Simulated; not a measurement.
# The complex V_F-Lu_Mg in MgF2 (P4_2/mnm) at charge 0, part 2 of 2

How does the lattice of MgF2 (P4_2/mnm) respond to V_F-Lu_Mg at charge 0, and which states lie at the filling edge? The model is a cell of 72 host atoms with 1 site emptied and Lu put on another atom's site.

Plane-wave PAW DFT, PBEsol; relaxation and single points of a defect supercell.

So far: Starting point; Geometry, PBEsol.

### Step 3. Single point on the relaxed structure

Level of this step: plane-wave PAW DFT, PBEsol; single point of a neutral defect supercell on the structure relaxed with PBEsol; PAW set soft_1.

Defect states can disperse in a cell of this size, so the energy is taken again at a 2×2×2 shifted mesh, on the relaxed structure. This run also reports how far each state near the gap is spread.

The sampling is now a 2×2×2 shifted mesh.

File q0.point/input.yaml:

```yaml
crystal:
  checkpoint: "../q0.relax.run"
  host: checkpoint
basis:
  ecutwfc: 420
  xc_grid: 2
hamiltonian:
  xc: pbesol
  pseudopotentials: { kind: paw, paw: { folder: soft_1 }, xc_functional: pbe }
kpoints:
  mp_grid: { grid: [2, 2, 2], shift: [0.5, 0.5, 0.5] }
scf:
  occupations: { method: fermi_dirac, width: 0.01 }
  max_iter: 80
output:
  forces: true
  eigenvalues: true
  charged_corrections:
    epsilon: [2.03, 2.03, 2.06]
    static_epsilon: [5.73, 5.73, 4.84]
    defect_position: [0.325866, 0.674134, 0.5]
  eigenstates: { localisation: true }
  populations: true
  band_densities: [{ bands: [v1, v1] }, { bands: [c1, c1] }]
  write_density: true
  write_potential: true
  volumetric_format: npy
checkpoint:
  read: "../q0.relax.run"
  write: "../q0.point.run"
  compress: false
  write_wavefunctions: false
  write_every: 100000
```

Run with:

```console
> dft run input.yaml --threads 4 --pin off --max-ram 15073MiB --backend cpu --events-out ev --progress --plain --runs-dir out
```

Numbers of over 12 decimals in the logs are rounded to 6 here.

Log:

```text
[...]
crystal.checkpoint: the structure is that of <dir>, a `relax` run, at its step 6: its result, under pbesol at a charge of 0 e; 71 atoms read, 0 with a starting moment; crystal.structure_sha256 for this input is
Lu: projections on atomic orbitals take those of the free atom [Kr 4d10] 4f14 5s2 5p6 5d1 6s2, of charge +0.00 (hamiltonian.pseudopotentials.projection_atoms); the dataset's partial waves leave at most 4.6e-5 of an orbital's norm unspanned inside its sphere
[...]
Crystal: 71 atoms, lattice volume = 791.292 Å³
Basis set: ecut = 420 eV, 15483 PW (Γ), exchange–correlation on 128×128×128 points (8 copies of the dense FFT grid, shifted against one another)
Bands: 363, of which v1, the nominal top of the filled ones, is band 292 counted from 1 (291 counted from 0)
Symmetry: 1 space group operations
[...]
k-points: 4 of 8 (time reversal used)
[...]
Stability of the state it starts from, as read at its close in the unpolarized treatment: not read negative (Ritz values of 1 − χ₀K, real part plus size of imaginary part, from 0.96 to 1.2, by its mixing steps under no symmetry)
[...]
iter 1 solved again at ethr=2.26e-8 eV; its pass at ethr=3.10e-3 eV (dr2=1.32e-4 eV) is discarded
[...]
SCF iter   4: F=-96326.148710 eV  HF=-96326.148710 eV  |F-HF|=3.76e-8  |Δ(HF+E_count)|=   1.77e-7  Δρ=2.83e-6  dr2=7.31e-8  ethr=1.71e-11  ⟨swp⟩=9.0  Hψ=10664  notcnv=0
SCF 1 converged in 4 iterations: F = -96326.148710 eV  dr2 = 7.31e-8
[...]
SCF converged after 4 iterations
Free energy (F): -96326.148710 eV
[...]
Internal energy: -96326.148710 eV  (E = F + TS)
E sigma→0 (E₀):  -96326.148710 eV
Fermi energy:    8.912260 eV
[...]
--- Forces (eV/Å), atoms counted from 1 ---
  atom   1  Mg    -0.00059466     0.00123278     0.00076851
  atom   2  Mg     0.00071478    -0.00038171     0.00029349
  [... 19 atoms left out ...]
  atom  22  F      0.00106302    -0.00198881    -0.00295265
  [... 2 atoms left out ...]
  atom  25  Lu     0.00123410    -0.00284253    -0.00377630
  [... 1 atom left out ...]
  atom  27  F     -0.00106637     0.00176686    -0.00153543
  atom  28  F     -0.00454038     0.00305610    -0.00198299
  atom  29  F     -0.00414633     0.00491784     0.00004023
  [... 2 atoms left out ...]
  atom  32  F     -0.00130372     0.00486507     0.00452219
  atom  33  F      0.00189711    -0.00128259     0.00246707
  atom  34  F     -0.00201949     0.00327705     0.00167322
  [... 26 atoms left out ...]
  atom  61  Mg    -0.00208979     0.00203348     0.00366490
  [... 5 atoms left out ...]
  atom  67  Mg    -0.00232748     0.00350760    -0.00411079
  [... 4 atoms left out ...]
  max |Σ_I F_I| component: 1.85e-5 eV/Å
--- Band table (eV) ---
[...]
[... further k-points left out ...]
--- Löwdin populations: 71 sites ---
  site symbol       q [e]
     0     Mg      8.3451
     1     Mg      8.3451
  [... 19 atoms left out ...]
    21      F      7.7730
  [... 2 atoms left out ...]
    24     Lu     24.2618
  [... 1 atom left out ...]
    26      F      7.6046
    27      F      7.6045
    28      F      7.6829
  [... 2 atoms left out ...]
    31      F      7.6044
    32      F      7.7730
    33      F      7.6045
  [... 26 atoms left out ...]
    60     Mg      8.5791
  [... 5 atoms left out ...]
    66     Mg      8.5791
  [... 4 atoms left out ...]
  spilling = 0.004507 (of n_electrons = 584.000000)
--- Band densities, each state counted as filled ---
  window                                       electrons  max residual (eV)  cut levels
  bands: [v1, v1]                               2.000000             1.9e-9           0
  bands: [c1, c1]                               2.000000             7.0e-5           0
```

It took 81 s on 4 threads of Arm Neoverse V2, shared host; peak memory 5 GiB; 5.3 min of CPU time.

The column dr2 measures how far the density is from self-consistency, as an energy; F and HF (Harris–Foulkes) agree once it is small.

Under PBEsol at a 2×2×2 shifted mesh the largest force component on this structure is 0.01 eV/Å.

States next to the filling edge at the first k-point, on the run's own zero (eigenstates.tsv). The participation number counts the atoms that a state is spread over, of 71; bands count from 0.

| spin | band | energy (eV) | occupation | participation | largest share on | share |
| --- | --- | --- | --- | --- | --- | --- |
| both | 286 | 2.274 | 2.00 | 2.9 | Lu25 | 0.58 |
| both | 287 | 2.331 | 2.00 | 1.4 | Lu25 | 0.83 |
| both | 288 | 2.336 | 2.00 | 1.5 | Lu25 | 0.83 |
| both | 289 | 2.408 | 2.00 | 32.3 | F41 | 0.07 |
| both | 290 | 2.453 | 2.00 | 1.6 | Lu25 | 0.80 |
| both | 291 | 7.774 | 2.00 | 6.7 | Lu25 | 0.26 |
| both | 292 | 10.044 | 0.00 | 14.7 | Lu25 | 0.23 |
| both | 293 | 10.199 | 0.00 | 7.0 | Lu25 | 0.35 |
| both | 294 | 10.506 | 0.00 | 4.5 | Lu25 | 0.46 |
| both | 295 | 10.658 | 0.00 | 4.0 | Lu25 | 0.48 |
| both | 296 | 11.174 | 0.00 | 47.0 | Lu25 | 0.08 |

Under PBEsol at the first k-point of a 2×2×2 shifted mesh, the highest filled state is spread over 7 of 71 atoms, and the lowest empty one, 2.27 eV above it, is spread over 15 of 71 atoms.

Valence electrons by atom (Löwdin), nearest atoms first, with the excess over far atoms of the same element, which can also hold differences between inequivalent host sites (the log counts sites from 0):

| atom | distance from the centre (Å) | electrons | excess |
| --- | --- | --- | --- |
| Lu25 | 0.72 | 24.262 | - |
| F32 | 2.34 | 7.604 | -0.172 |
| F27 | 2.35 | 7.605 | -0.172 |
| F34 | 2.35 | 7.604 | -0.172 |
| F28 | 2.35 | 7.605 | -0.172 |
| Mg67 | 2.68 | 8.579 | 0.234 |
| Mg61 | 2.68 | 8.579 | 0.234 |
| F29 | 3.01 | 7.683 | -0.094 |

Smooth density of the highest filled band in the ab plane at fractional z = 0.500, through the centre, with atoms of Mg and F and Lu within 0.45 Å of it.

Values in Å⁻³, 13 rows by 16 columns, each cell a mean:
```
0.01 0.02 0.01 0.00 0.00 0.00 0.00 0.00 0.00 0.00 0.00 0.00 0.00 0.00 0.00 0.00
0.00 0.05 0.04 0.01 0.01 0.00 0.00 0.00 0.00 0.02 0.00 0.00 0.00 0.00 0.00 0.00
0.00 0.00 0.02 0.09 0.02 0.01 0.01 0.01 0.01 0.00 0.00 0.00 0.00 0.00 0.00 0.00
0.00 0.00 0.01 0.02 0.04 0.02 0.06 0.06 0.03 0.01 0.00 0.00 0.00 0.00 0.00 0.00
0.00 0.00 0.00 0.01 0.02 0.10 0.17 0.13 0.06 0.02 0.00 0.00 0.00 0.00 0.00 0.00
0.00 0.00 0.00 0.01 0.05 0.13 0.17 0.14 0.07 0.02 0.00 0.00 0.00 0.00 0.00 0.00
0.00 0.00 0.00 0.01 0.03 0.06 0.09 0.08 0.03 0.01 0.00 0.00 0.00 0.00 0.00 0.00
0.00 0.01 0.02 0.00 0.01 0.02 0.02 0.02 0.01 0.11 0.02 0.00 0.00 0.00 0.00 0.00
0.00 0.00 0.00 0.00 0.00 0.00 0.00 0.00 0.00 0.01 0.02 0.00 0.00 0.00 0.00 0.00
0.00 0.00 0.00 0.00 0.00 0.00 0.00 0.00 0.00 0.00 0.00 0.00 0.00 0.00 0.00 0.00
0.00 0.00 0.00 0.00 0.00 0.00 0.00 0.00 0.00 0.00 0.00 0.00 0.00 0.00 0.00 0.00
0.00 0.00 0.00 0.00 0.00 0.00 0.00 0.00 0.00 0.00 0.00 0.00 0.00 0.00 0.00 0.00
0.00 0.00 0.00 0.00 0.00 0.00 0.00 0.00 0.00 0.00 0.00 0.00 0.00 0.00 0.00 0.00
```
Columns run along a (9.3 Å), rows up along b (9.3 Å). Atoms in or near the plane, at fractional coordinates: Mg at (0.25, 0.25), F at (0.40, 0.09), F at (0.10, 0.41), Lu at (0.27, 0.73), F at (0.10, 0.90), Mg at (0.75, 0.25), F at (0.90, 0.10), F at (0.60, 0.40), Mg at (0.75, 0.75), F at (0.90, 0.60), F at (0.59, 0.90).

Smooth density of the lowest empty band in the ab plane at fractional z = 0.500, through the centre, with atoms of Mg and F and Lu within 0.45 Å of it.

Ten steps, logarithmic in the rise over the least value, from '_' (0.02 × 1e-2 Å⁻³) to '@' (5.54 × 1e-2 Å⁻³), each cell a mean:
```
__..::..__..::::::::::::::..__..____::::::::::......
__++##==__..::----------::__==**==....::::::::::::..
__--++--__..--========--::__==**++....::----::::::..
____..____--++++++++====--..__--::__::::----::::::..
........--++####****++====::..__........::::--::::::
::::::--++##@@@@******++==--::::::::..::::::::::::::
::::--==**##@@@@##****++====--::::::..::::..::......
..::--==******##******++++==--::::::........________
..::--==++************++++==--::::::::::..__..++==__
..::--====++++********++++==--::......::..__::****..
..::----====++++++++++++++==--............__..==--__
........::--========++====--::______........______..
..__::::__::------====----..__....____..........::::
__--**++....::--------::..__::==++::__..::::::::::::
__--**++....::::::::::..____::**##--__..::::::::::::
..__::::__..::::::::....____..====::__..::::::::::::
::................::::....____________....::::::::::
::::::::::..::::..::::................::::..::::::::
::::::--::::::::..............::::::..::..........::
::::::----::::....________..::::::::::::....________
..::::::::::::::__::----__..::::::::--::::__::++==__
..::::::::::::..__==**++....::::::::::::..__==**++..
....::::::::::..__::==--__..::::::::::::::__..--::__
..______..::::::..______..........::::::::..________
```
Columns run along a (9.3 Å), rows up along b (9.3 Å). Atoms in or near the plane, at fractional coordinates: Mg at (0.25, 0.25), F at (0.40, 0.09), F at (0.10, 0.41), Lu at (0.27, 0.73), F at (0.10, 0.90), Mg at (0.75, 0.25), F at (0.90, 0.10), F at (0.60, 0.40), Mg at (0.75, 0.75), F at (0.90, 0.60), F at (0.59, 0.90).

Valence density in the ab plane at fractional z = 0.500, through the centre, with atoms of Mg and F and Lu within 0.45 Å of it. It is the smooth field of the valence electrons, not physical close to the nuclei.

Ten steps, logarithmic in the rise over the least value, from '0' (0 e/Å³) to '9' (38 e/Å³), each cell a mean:
```
12331000000001233100000000
25763100000002576310000000
25763100000002576310000000
13442111100001344200000000
00111245410000111135410000
00001589730000000168730000
00001599841000000158720000
00001467631000000013212321
00000133210000000000014653
10000000000000000000025764
00000000000000000000013552
00110000000000000000001221
12442000000000233100000000
14764100000001466310000000
15764100000001477410000000
02442110000001354310000000
00111365200000011135510000
00000688400000000168830000
00000477300000000057730000
00000022122210000013212321
00000000246520000000024652
10000000257631000000025763
00000000146520000000014542
00100000012210010000001211
```
Columns run along a (9.3 Å), rows up along b (9.3 Å). Atoms in or near the plane, at fractional coordinates: Mg at (0.25, 0.25), F at (0.40, 0.09), F at (0.10, 0.41), Lu at (0.27, 0.73), F at (0.10, 0.90), Mg at (0.75, 0.25), F at (0.90, 0.10), F at (0.60, 0.40), Mg at (0.75, 0.75), F at (0.90, 0.60), F at (0.59, 0.90).

From the caveats of place-levels on the PBEsol run of this state at a 2×2×2 shifted mesh, each cut to its opening words:

- charge 0: its alignment with the host at atomic sites is doubtful: the mean over the far sites moves by +0.0563 eV from their farther parts to their nearer, more than [...]
- charge 0: its displacements don't fall off away from the defect: farther atoms stand 0.021 Å off the host's places

### Step 4. Results

```json
{
  "charge": "0",
  "total moment": "none, the run has no spin polarisation",
  "energy gained in the first finished relaxation of this state as set up": "2.11 eV, from the randomly displaced start",
  "largest displacement from the ideal sites": "0.28 Å",
  "atoms nearest to the centre": "Lu 0.72, F 2.34, F 2.35, F 2.35, F 2.35, Mg 2.68, Mg 2.68 Å",
  "highest filled state at the first k-point": "spread over 7 of 71 atoms",
  "lowest empty state at the first k-point": "2.27 eV above it, spread over 15 of 71 atoms"
}
```

At charge 0 the cell relaxes by 2.11 eV from its start (a figure that depends in part on that start) in its first finished relaxation; after the last one (PBEsol) atoms stand up to 0.28 Å from the ideal sites; at the first k-point the highest filled state is spread over 7 of 71 atoms and the lowest empty one lies 2.27 eV above it. place-levels (PBEsol) holds charge 0 at 0 μB (lowest) and 2 μB (1.55 eV over the lowest), and puts (+1/0) at 5.19 eV and (0/−1) at 6.95 eV (with band filling) above the valence top, with a gap of 6.89 eV. The energy fell by 2.108 eV from the randomly displaced start; against the sites as typed, Lu25 ends farthest off, by 0.28 Å, once the mean shift is taken out. Limits: PBEsol makes the gap too small and tends to spread out bound carriers; spin–orbit coupling, which can matter with heavy atoms, is left out.

[Logs are printed without paths, hosts, clocks, repeated set-up lines and the standing remarks that a program may print on its own settings, such as how far it seeks lower states.]

[Hosts, paths, dates, database ids (printed as entryN), source tags and the programs' standing remarks are cut or masked in the printed files.]

[A defect's name tells the site on which it was built; relaxed atoms can leave that site.]

[For some hosts the program warned that the k-mesh of the response run may be too coarse for force constants and the static dielectric constant; such warnings are not shown here.]
